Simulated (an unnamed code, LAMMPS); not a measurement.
**Glassy 88SiO2-4K2O-4Li2O-4MgO (mol %) (71 atoms): cost and accuracy of settings**

One fixed geometry of glassy 88SiO2-4K2O-4Li2O-4MgO (mol %) (71 atoms) is solved on a ladder of settings. A setting counts as converged where the r.m.s. difference of forces stays under 1 % of the r.m.s. force.

Main program and level: unnamed code; Kohn-Sham DFT, PBE, PAW (set soft_2), plane waves.

## (1) Set-up

The cell holds 71 atoms: 21 Si, 2 K, 2 Li, 1 Mg and 45 O. Its edges and angles: a = 10.075 Å, b = 10.075 Å, c = 10.075 Å, α = 90.0°, β = 90.0°, γ = 90.0°. 71 atoms (21 Si, 2 K, 2 Li, 1 Mg, 45 O) placed at random at 2.28 g/cm³, melted at 4000 K for 10 ps at fixed volume with the Morse and Coulomb pair potential with partial charges (Pedone, Malavasi, Menziani, Cormack and Segre, J. Phys. Chem. B 110, 11780 (2006)). Quenched from 4000 K to 300 K at 10 K/ps and fixed volume, held 10 ps at zero pressure.

What the set-up can't give: The quench rate of 10 K/ps is orders of magnitude faster than experiment, which tends to freeze in extra defects. The network of bonds at the start is that of the classical potential that made the cell, and needn't be the one that DFT or experiment would give. Only the Γ point is sampled in the main run, in a cell whose shortest periodic width is 10 Å.

## (2) How the cell was made

A classical potential supplies the starting structure, since it reaches far longer times than DFT.

This step: classical MD, Morse and Coulomb pair potential with partial charges (Pedone, Malavasi, Menziani, Cormack and Segre, J. Phys. Chem. B 110, 11780 (2006)) (LAMMPS 22 Jul 2025 - Update 4).

in.lmp

```
# melt-quench of Si21K2Li2Mg1O45
units metal
atom_style charge
boundary p p p
region box block 0 10.1272 0 10.1272 0 10.1272
create_box 5 box
mass 1 28.0850   # Si
mass 2 39.0983   # K
mass 3 6.9400   # Li
mass 4 24.3050   # Mg
mass 5 15.9990   # O
create_atoms 1 random 21 443278 NULL overlap 1.5 maxtry 2000
create_atoms 2 random 2 443285 NULL overlap 1.5 maxtry 2000
create_atoms 3 random 2 443292 NULL overlap 1.5 maxtry 2000
create_atoms 4 random 1 443299 NULL overlap 1.5 maxtry 2000
create_atoms 5 random 45 443306 NULL overlap 1.5 maxtry 2000
pair_style hybrid/overlay pedone 5.5 coul/long 8.0
pair_coeff * * coul/long
pair_coeff 1 5 pedone 0.340554 2.006700 2.100000 1   # Si-O
pair_coeff 2 5 pedone 0.011612 2.062605 3.305308 5   # K-O
pair_coeff 3 5 pedone 0.001114 3.429506 2.681360 1   # Li-O
pair_coeff 4 5 pedone 0.038908 2.281000 2.586153 5   # Mg-O
pair_coeff 5 5 pedone 0.042395 1.379316 3.618701 22   # O-O
set type 1 charge 2.4
set type 2 charge 0.6
set type 3 charge 0.6
set type 4 charge 1.2
set type 5 charge -1.2
kspace_style pppm 1.0e-4
neigh_modify delay 0 every 1 check yes
thermo_style custom step time temp pe press density
thermo_modify norm yes
timestep 0.002
thermo 100
# [... 15 lines left out ...]
fix md all nvt temp 4000 300 0.2
run 185000 post no
unfix md
thermo 1666
fix md all npt temp 300 300 0.2 iso 0 0 2
run 5000 post no
unfix md
write_dump all custom glass.dump id type xs ys zs modify sort id
```

Command:

```
lmp -in in.lmp -log none -nocite
```

Numbers of over 12 decimals in the logs are rounded to 6 here.

The program printed:

```text
LAMMPS (22 Jul 2025 - Update 4)
Created orthogonal box = (0 0 0) to (10.1272 10.1272 10.1272)
Created 21 atoms
Created 2 atoms
Created 2 atoms
Created 1 atoms
Created 45 atoms
PPPM initialization ...
  G vector (1/distance) = 0.38909455
  grid = 12 12 12
  estimated relative force accuracy = 4.3000439e-05
   Step          Time           Temp          PotEng         Press         Density
         0   0              0             -3.9693019      427995.57      2.2800137
       100   0.2            0             -16.181277     -34108.033      2.2800137
       113   0.226          0             -16.214275     -20261.013      2.2800137
113 steps with 71 atoms
Minimization stats:
  Stopping criterion = energy tolerance
  Energy initial, next-to-last, final =
     -3.96930185587021  -16.2127912970479  -16.2142751589945
  Force two-norm initial, final = 246.8192 2.0172039
  Iterations, force evaluations = 113 151
   Step          Time           Temp          PotEng         Press         Density
         0   0              4000          -16.214275      16958.751      2.2800137
       500   1              1809.4624     -15.902413     -12117.512      2.2800137
      1000   2              1743.1921     -15.983287     -24581.714      2.2800137
1000 steps with 71 atoms
   Step          Time           Temp          PotEng         Press         Density
      1000   2              1743.1921     -15.983287     -24581.714      2.2800137
      1666   3.332          4651.3775     -15.571057      39032.001      2.2800137
      2499   4.998          4978.8666     -15.681169      8772.0763      2.2800137
      3332   6.664          4541.6225     -15.821942      15215.398      2.2800137
      4165   8.33           3947.7918     -15.78389       9212.3833      2.2800137
      4998   9.996          3598.2293     -15.585056      30934.41       2.2800137
[... 2 lines left out ...]
5000 steps with 71 atoms
   Step          Time           Temp          PotEng         Press         Density
[... 12 lines left out ...]
185000 steps with 71 atoms
   Step          Time           Temp          PotEng         Press         Density
[... 1 line left out ...]
    191590   383.18         301.34042     -16.296364     -5043.1657      2.3292724
    193256   386.512        255.81901     -16.30337      -8619.3772      2.3111209
    194922   389.844        322.7943      -16.30224       1468.9939      2.2996251
    196000   392            265.4487      -16.301122     -11318.299      2.3158442
5000 steps with 71 atoms
```

## (3) Plane-wave single point

This run is the reference for what follows, at a cutoff of 420 eV.

input.yaml

```yaml
crystal:
  lattice:
    - [10.0747, 0.0, 0.0]
    - [0.0, 10.0747, 0.0]
    - [0.0, 0.0, 10.0747]
  atoms:
    - { symbol: Si, position: [0.76303, 0.28903, 0.75232] }
    - { symbol: Si, position: [0.87015, 0.58659, 0.08168] }
    - { symbol: Si, position: [0.97332, 0.668, 0.37082] }
    - { symbol: Si, position: [0.9226, 0.01089, 0.21103] }
    - { symbol: Si, position: [0.23813, 0.86567, 0.85078] }
    - { symbol: Si, position: [0.27088, 0.75561, 0.3897] }
    - { symbol: Si, position: [0.2165, 0.94064, 0.15564] }
    - { symbol: Si, position: [0.89724, 0.94708, 0.49672] }
    - { symbol: Si, position: [0.8522, 0.27251, 0.04494] }
    - { symbol: Si, position: [0.63075, 0.02042, 0.64385] }
    - { symbol: Si, position: [0.18957, 0.00323, 0.578] }
    - { symbol: Si, position: [0.28571, 0.25021, 0.18013] }
    - { symbol: Si, position: [0.54493, 0.81368, 0.88377] }
    - { symbol: Si, position: [0.28206, 0.39704, 0.89902] }
    - { symbol: Si, position: [0.55864, 0.17325, 0.1025] }
    - { symbol: Si, position: [0.65274, 0.89507, 0.16324] }
    - { symbol: Si, position: [0.05902, 0.6084, 0.84211] }
    - { symbol: Si, position: [0.55455, 0.51653, 0.8033] }
    - { symbol: Si, position: [0.22867, 0.29776, 0.46565] }
    - { symbol: Si, position: [0.96968, 0.43962, 0.57107] }
    - { symbol: Si, position: [0.45605, 0.50464, 0.49946] }
    - { symbol: K, position: [0.69768, 0.28933, 0.38463] }
    - { symbol: K, position: [0.6971, 0.68948, 0.54861] }
    - { symbol: Li, position: [0.50164, 0.93568, 0.36256] }
    - { symbol: Li, position: [0.38766, 0.15504, 0.80757] }
    - { symbol: Mg, position: [0.58734, 0.60518, 0.23878] }
    - { symbol: O, position: [0.0318, 0.99772, 0.56388] }
    - { symbol: O, position: [0.37242, 0.6497, 0.44768] }
    - { symbol: O, position: [0.57602, 0.92148, 0.76629] }
    - { symbol: O, position: [0.28146, 0.30772, 0.77435] }
    - { symbol: O, position: [0.91048, 0.42122, 0.08611] }
    - { symbol: O, position: [0.62247, 0.7991, 0.27917] }
    - { symbol: O, position: [0.5936, 0.66249, 0.83629] }
    - { symbol: O, position: [0.49754, 0.53097, 0.64529] }
    - { symbol: O, position: [0.94108, 0.6418, 0.95301] }
    - { symbol: O, position: [0.17046, 0.51434, 0.89335] }
    - { symbol: O, position: [0.57876, 0.49973, 0.39594] }
    - { symbol: O, position: [0.09543, 0.3666, 0.52061] }
    - { symbol: O, position: [0.268, 0.08854, 0.17679] }
    - { symbol: O, position: [0.12996, 0.6772, 0.38225] }
    - { symbol: O, position: [0.67088, 0.41245, 0.79323] }
    - { symbol: O, position: [0.45024, 0.25383, 0.1944] }
    - { symbol: O, position: [0.91697, 0.80026, 0.44218] }
    - { symbol: O, position: [0.23553, 0.97513, 0.73103] }
    - { symbol: O, position: [0.77403, 0.95767, 0.59268] }
    - { symbol: O, position: [0.70107, 0.25542, 0.09309] }
    - { symbol: O, position: [0.84605, 0.25845, 0.88902] }
    - { symbol: O, position: [0.35667, 0.38233, 0.48602] }
    - { symbol: O, position: [0.00481, 0.53533, 0.70728] }
    - { symbol: O, position: [0.66752, 0.16667, 0.70609] }
    - { symbol: O, position: [0.24192, 0.88185, 0.48751] }
    - { symbol: O, position: [0.50305, 0.14384, 0.96362] }
    - { symbol: O, position: [0.38092, 0.79991, 0.87647] }
    - { symbol: O, position: [0.53062, 0.02314, 0.52798] }
    - { symbol: O, position: [0.20412, 0.30985, 0.30157] }
    - { symbol: O, position: [0.43308, 0.4692, 0.89364] }
    - { symbol: O, position: [0.29537, 0.82864, 0.24724] }
    - { symbol: O, position: [0.26174, 0.32212, 0.04081] }
    - { symbol: O, position: [0.86015, 0.33167, 0.63135] }
    - { symbol: O, position: [0.58701, 0.03764, 0.18527] }
    - { symbol: O, position: [0.59963, 0.85027, 0.02627] }
    - { symbol: O, position: [0.20447, 0.91249, 0.9949] }
    - { symbol: O, position: [0.06447, 0.94293, 0.21129] }
    - { symbol: O, position: [0.71401, 0.59127, 0.10043] }
    - { symbol: O, position: [0.87906, 0.03897, 0.3674] }
    - { symbol: O, position: [0.91846, 0.14502, 0.11861] }
    - { symbol: O, position: [0.91918, 0.54527, 0.46301] }
    - { symbol: O, position: [0.22785, 0.14324, 0.51224] }
    - { symbol: O, position: [0.1208, 0.754, 0.80833] }
    - { symbol: O, position: [0.92924, 0.64831, 0.21762] }
    - { symbol: O, position: [0.80749, 0.91462, 0.15597] }
kpoints:
  mp_grid: { grid: [1, 1, 1] }
hamiltonian:
  xc: pbe
scf:
  occupations: { method: fermi_dirac, width: 0.05 }
output:
  forces: true
  stress: true
  populations: true
  dos:
    method: { smearing: { sigma: 0.15 } }
    de: 0.1
    projected: { site_lists: { K: [K], Li: [Li], Mg: [Mg], O: [O], Si: [Si] } }
  eigenvalues: true
  write_density: true
  write_potential: true
  volumetric_format: npy
  elf: true
```

Command:

```
dft run input.yaml --threads 4 --pin off --max-ram 8192MiB --backend cpu --events-out ev --progress --plain --runs-dir out
```

The program printed:

```text
Engine: dft, aarch64-unknown-linux-gnu
Pseudopotentials: kind: paw
Pseudopotential: Si, paw, valence charge 4, recommended cutoff 420 eV (normal), Si.paw
Pseudopotential: K, paw, valence charge 9, recommended cutoff 420 eV (normal), K.paw
Pseudopotential: Li, paw, valence charge 3, recommended cutoff 420 eV (normal), Li.paw
Pseudopotential: Mg, paw, valence charge 10, recommended cutoff 420 eV (normal), Mg.paw
Pseudopotential: O, paw, valence charge 6, recommended cutoff 420 eV (normal), O.paw
[... 5 lines on functional and potentials left out ...]
Crystal: 71 atoms, lattice volume = 1022.578 Å³
Basis set: ecut = 420 eV, 20005 PW (Γ), exchange–correlation on 144×144×144 points (8 copies of the dense FFT grid, shifted against one another)
Bands: 265, of which v1, the nominal top of the filled ones, is band 194 counted from 1 (193 counted from 0)
Symmetry: 1 space group operations
Space group: P1 (ITA 1), of the structure as read, at distance tolerance 1.0e-4 Å
k-points: 1
[... 11 lines on functional and potentials left out ...]
Initial density: superposition of atomic densities (neutral atoms: chi_scale 0, normalization atom), corrected by the library's trained network
Initial wavefunctions: pseudopotential atomic-orbital guess
Functional: x = pbe(κ = 0.804, μ = 0.219515), c = pbe(β = 0.066725)
SCF iter   1: F=—  HF=-44368.476738 eV  |F-HF|=—  |Δ(HF+E_count)|=         —  Δρ=2.10e-3  dr2=8.04e-2  ethr=1.77e-3  ⟨swp⟩=6.0  Hψ=1263  notcnv=0  defer=48
preconditioner: auto → Resta (q_TF=auto, 2.321 Å⁻¹)  ε∞=2.9  [insulator: Δε(μ)=3.163 eV  Ē_g=16.105 eV  σ=0.050 eV  W_gap=1.00  n_scr=202 (ndim 8)  ℏωp=22.4 eV  f_vac=0.193  D(μ)=0.00/eV (n_scr^D=0)  ε∞_Penn≈2.9]
SCF iter   2: F=—  HF=-44368.467982 eV  |F-HF|=—  |Δ(HF+E_count)|=   8.76e-3  Δρ=1.05e-3  dr2=2.13e-2  ethr=2.07e-5  ⟨swp⟩=2.0  Hψ=500  notcnv=0  defer=61
SCF iter   3: F=—  HF=-44368.466022 eV  |F-HF|=—  |Δ(HF+E_count)|=   1.96e-3  Δρ=5.39e-4  dr2=4.98e-3  ethr=5.49e-6  ⟨swp⟩=3.0  Hψ=332  notcnv=0  defer=61
SCF iter   4: F=—  HF=-44368.464942 eV  |F-HF|=—  |Δ(HF+E_count)|=   1.08e-3  Δρ=1.93e-4  dr2=4.87e-4  ethr=1.28e-6  ⟨swp⟩=2.0  Hψ=344  notcnv=0  defer=61
SCF iter   5: F=—  HF=-44368.464950 eV  |F-HF|=—  |Δ(HF+E_count)|=   8.51e-6  Δρ=1.31e-4  dr2=1.47e-4  ethr=1.25e-7  ⟨swp⟩=2.0  Hψ=393  notcnv=0  defer=61
SCF iter   6: F=—  HF=-44368.464914 eV  |F-HF|=—  |Δ(HF+E_count)|=   3.67e-5  Δρ=3.04e-5  dr2=8.35e-6  ethr=3.78e-8  ⟨swp⟩=2.0  Hψ=344  notcnv=0  defer=61
SCF iter   7: F=—  HF=-44368.466544 eV  |F-HF|=—  |Δ(HF+E_count)|=   1.63e-3  Δρ=1.29e-5  dr2=1.49e-6  ethr=2.15e-9  ⟨swp⟩=2.0  Hψ=459  notcnv=0  defer=66
SCF iter   8: F=—  HF=-44368.466544 eV  |F-HF|=—  |Δ(HF+E_count)|=   7.02e-7  Δρ=5.94e-6  dr2=3.00e-7  ethr=3.83e-10  ⟨swp⟩=2.0  Hψ=369  notcnv=0  defer=66
SCF iter   9: F=-44368.466545 eV  HF=-44368.466545 eV  |F-HF|=1.03e-8  |Δ(HF+E_count)|=   5.52e-8  Δρ=1.61e-6  dr2=2.44e-8  ethr=2.58e-11  ⟨swp⟩=22.0  Hψ=2535  notcnv=0
SCF 1 converged in 9 iterations: F = -44368.466545 eV  dr2 = 2.44e-8
  greatest PAW one-centre occupation: 1.000 electrons in one spin orbital (limit 2), on the Mg atom at site 25 (counted from 0), in its partial waves of l = 0
WARN: The input density's exchange-correlation potential varies sharply where the density is thin. Do not read a vacuum level from v_tot or v_xc, or from such a field of the output density. On a cell that repeats whose density bears no net charge and no dipole along the vacuum's axis use v_es (v_loc + v_h of the components); [...]
SCF converged after 9 iterations
Free energy (F): -44368.466545 eV
Harris-Foulkes:  -44368.466545 eV  (|F-HF|=1.03e-8)
Internal energy: -44368.466545 eV  (E = F + TS)
E sigma→0 (E₀):  -44368.466545 eV
Fermi energy:    5.064413 eV
--- Per-component energies (eV) ---
  E_band       = -2531.778040
  E_kinetic    = 9617.180169
  E_local      = -28978.867302  (includes V_loc(G=0)·N_el)
  E_nonlocal   = 2724.089891
  E_hartree    = 10798.031910
  E_xc         = -4836.048323
  E_vxc        = -5661.834422  (∫ρ·V_xc dr)
  E_paw        = -19830.458252  (= ΣΔE_a)
  E_vpaw       = -1828.528827  (= ΣTr[D̂ρ^β])
  E_aug_tail   = 0.115994  (compensation charges beyond the density's cutoff)
  E_ewald      = -13862.510631
  E_smearing   = -0.000000  (= −TS)
  E_closure    = -0.000000  (closes the sum)
  Σ components = -44368.466545   (vs F -44368.466545, Δ=0.00e0)
--- Forces (eV/Å), atoms counted from 1 ---
  atom   1  Si    -0.23299272    -0.90396347     1.68589203
  atom   2  Si    -1.34957452    -3.15278676     1.20162965
  atom   3  Si     0.21577415     0.02286562    -1.26624778
  atom   4  Si    -1.45671383     1.07913765    -0.35711701
  atom   5  Si    -0.99453045    -2.46095859    -1.57092543
  atom   6  Si    -2.48626675     0.42590781     1.25861792
  atom   7  Si    -1.08473743     0.37019639    -0.95851537
  atom   8  Si     1.10606011     1.06955175    -0.26580282
  atom   9  Si    -0.41125569     1.48204307     1.54993484
  atom  10  Si     0.21538919    -0.62825214     1.40037387
  atom  11  Si    -0.02690992    -0.60578098    -0.24090926
  atom  12  Si     2.42092841    -0.98409787    -1.52557190
  atom  13  Si    -1.33612540    -0.28295921    -2.10549785
  atom  14  Si     0.93315487     0.41140625    -0.66019155
[...]
atom  70  O      1.05534259     0.66378033     1.68918073
  atom  71  O      2.54886886    -0.01471761    -0.74661773
  max |Σ_I F_I| component: 1.00e-4 eV/Å
--- Stress (GPa, compression-positive) ---
        5.369577      -0.824140       0.142469
       -0.824139       1.986444       1.558089
        0.142470       1.558088       2.740082
  P = ⅓ Tr σ = 3.3654 GPa (33.654 kbar)
--- Band table (eV) ---
  k-point 0: bands = ["-71.2720", "-41.1261", "-39.9096", "-38.1299", [... 249 levels ...], "12.4885", "12.5482", "12.5626", "12.6121", "12.7404", "12.7846", "12.7980", "12.8621", "12.9090", "12.9503", "13.0051", "13.0331"]
--- Löwdin populations: 71 sites ---
  site symbol       q [e]
     0     Si      2.2026
     1     Si      2.2568
     2     Si      2.2145
[...]
70      O      6.8047
  spilling = 0.012663 (of n_electrons = 388.000000)
```

Run time: 23 s. Hardware: 4 threads of Arm Neoverse N1, shared host; peak memory 1.2 GiB.

The column dr2 measures how far the density is from self-consistency, as an energy; F and HF (Harris–Foulkes) agree once it is small.

The program notes that the exchange-correlation potential is rough where the density is thin.

The run gave:

- free energy: -44368.4665 eV
- free energy per atom: -624.9080 eV/atom
- SCF cycles: 9
- pressure: 3.365 GPa
- r.m.s. force component: 1.167 eV/Å
- longest force: 4.934 eV/Å
- Fermi energy: 5.064 eV
- gap (highest filled to lowest empty level): 3.01 eV
- spilling of the projection: 0.01266

The r.m.s. force component of 1.2 eV/Å and the pressure of 3.4 GPa set the scale for the differences below.

## (4) Accuracy high

The program's preset is set to high. The cutoff stays at 420 eV, so this doesn't test the plane-wave basis.

input.yaml, the sections that differ from step 3:

```yaml
output:
  forces: true
  stress: true
  populations: true
  dos:
    method: { smearing: { sigma: 0.1 } }
    de: 0.1
    projected: { site_lists: { K: [K], Li: [Li], Mg: [Mg], O: [O], Si: [Si] } }
  eigenvalues: true
accuracy: high
# crystal, kpoints, hamiltonian, scf: as in step 3
```

The program printed:

```text
[...]
Crystal: 71 atoms, lattice volume = 1022.578 Å³
Basis set: ecut = 420 eV, 20005 PW (Γ), exchange–correlation on 160×160×160 points (8 copies of the dense FFT grid, shifted against one another)
Bands: 265, of which v1, the nominal top of the filled ones, is band 194 counted from 1 (193 counted from 0)
Symmetry: 1 space group operations
[...]
k-points: 1
[...]
SCF iter   1: F=—  HF=-44368.477278 eV  |F-HF|=—  |Δ(HF+E_count)|=         —  Δρ=2.10e-3  dr2=8.04e-2  ethr=1.77e-3  ⟨swp⟩=6.0  Hψ=1263  notcnv=0  defer=48
[...]
SCF iter  11: F=—  HF=-44368.466544 eV  |F-HF|=—  |Δ(HF+E_count)|=   1.26e-9  Δρ=2.97e-7  dr2=8.45e-10  ethr=1.41e-12  ⟨swp⟩=2.0  Hψ=351  notcnv=0
SCF iter  12: F=-44368.466544 eV  HF=-44368.466544 eV  |F-HF|=2.91e-11  |Δ(HF+E_count)|=  3.35e-10  Δρ=9.72e-8  dr2=1.08e-10  ethr=1.00e-12  ⟨swp⟩=4.0  Hψ=698  notcnv=0
SCF 1 converged in 12 iterations: F = -44368.466544 eV  dr2 = 1.08e-10
[...]
SCF converged after 12 iterations
Free energy (F): -44368.466544 eV
[...]
Internal energy: -44368.466544 eV  (E = F + TS)
E sigma→0 (E₀):  -44368.466544 eV
Fermi energy:    5.064417 eV
[...]
Σ components = -44368.466544   (vs F -44368.466544, Δ=0.00e0)
--- Forces (eV/Å), atoms counted from 1 ---
  atom   1  Si    -0.23298548    -0.90396275     1.68590044
  atom   2  Si    -1.34959624    -3.15280294     1.20163202
  atom   3  Si     0.21580078     0.02286226    -1.26624033
  atom   4  Si    -1.45670487     1.07913438    -0.35712340
[...]
atom  71  O      2.54887517    -0.01470457    -0.74661287
  max |Σ_I F_I| component: 4.73e-6 eV/Å
--- Stress (GPa, compression-positive) ---
        5.369528      -0.824133       0.142457
       -0.824132       1.986432       1.558080
        0.142458       1.558079       2.740060
  P = ⅓ Tr σ = 3.3653 GPa (33.653 kbar)
--- Band table (eV) ---
[...]
--- Löwdin populations: 71 sites ---
  site symbol       q [e]
     0     Si      2.2026
     1     Si      2.2568
     2     Si      2.2145
[...]
70      O      6.8047
  spilling = 0.012663 (of n_electrons = 388.000000)
```

Elapsed: 27 s, on 4 threads; peak memory 1.2 GiB.

Forces differ from the reference by 0.011 meV/Å r.m.s., 0.001 % of their size, well within a tolerance of 1 %.

[end of part 1 of 3]

[Logs are printed without paths, hosts, clocks, repeated set-up lines and the standing remarks that a program may print on its own settings, such as how far it seeks lower states.]

[Hosts, paths, dates, database ids (printed as entryN), source tags and the programs' standing remarks are cut or masked in the printed files.]
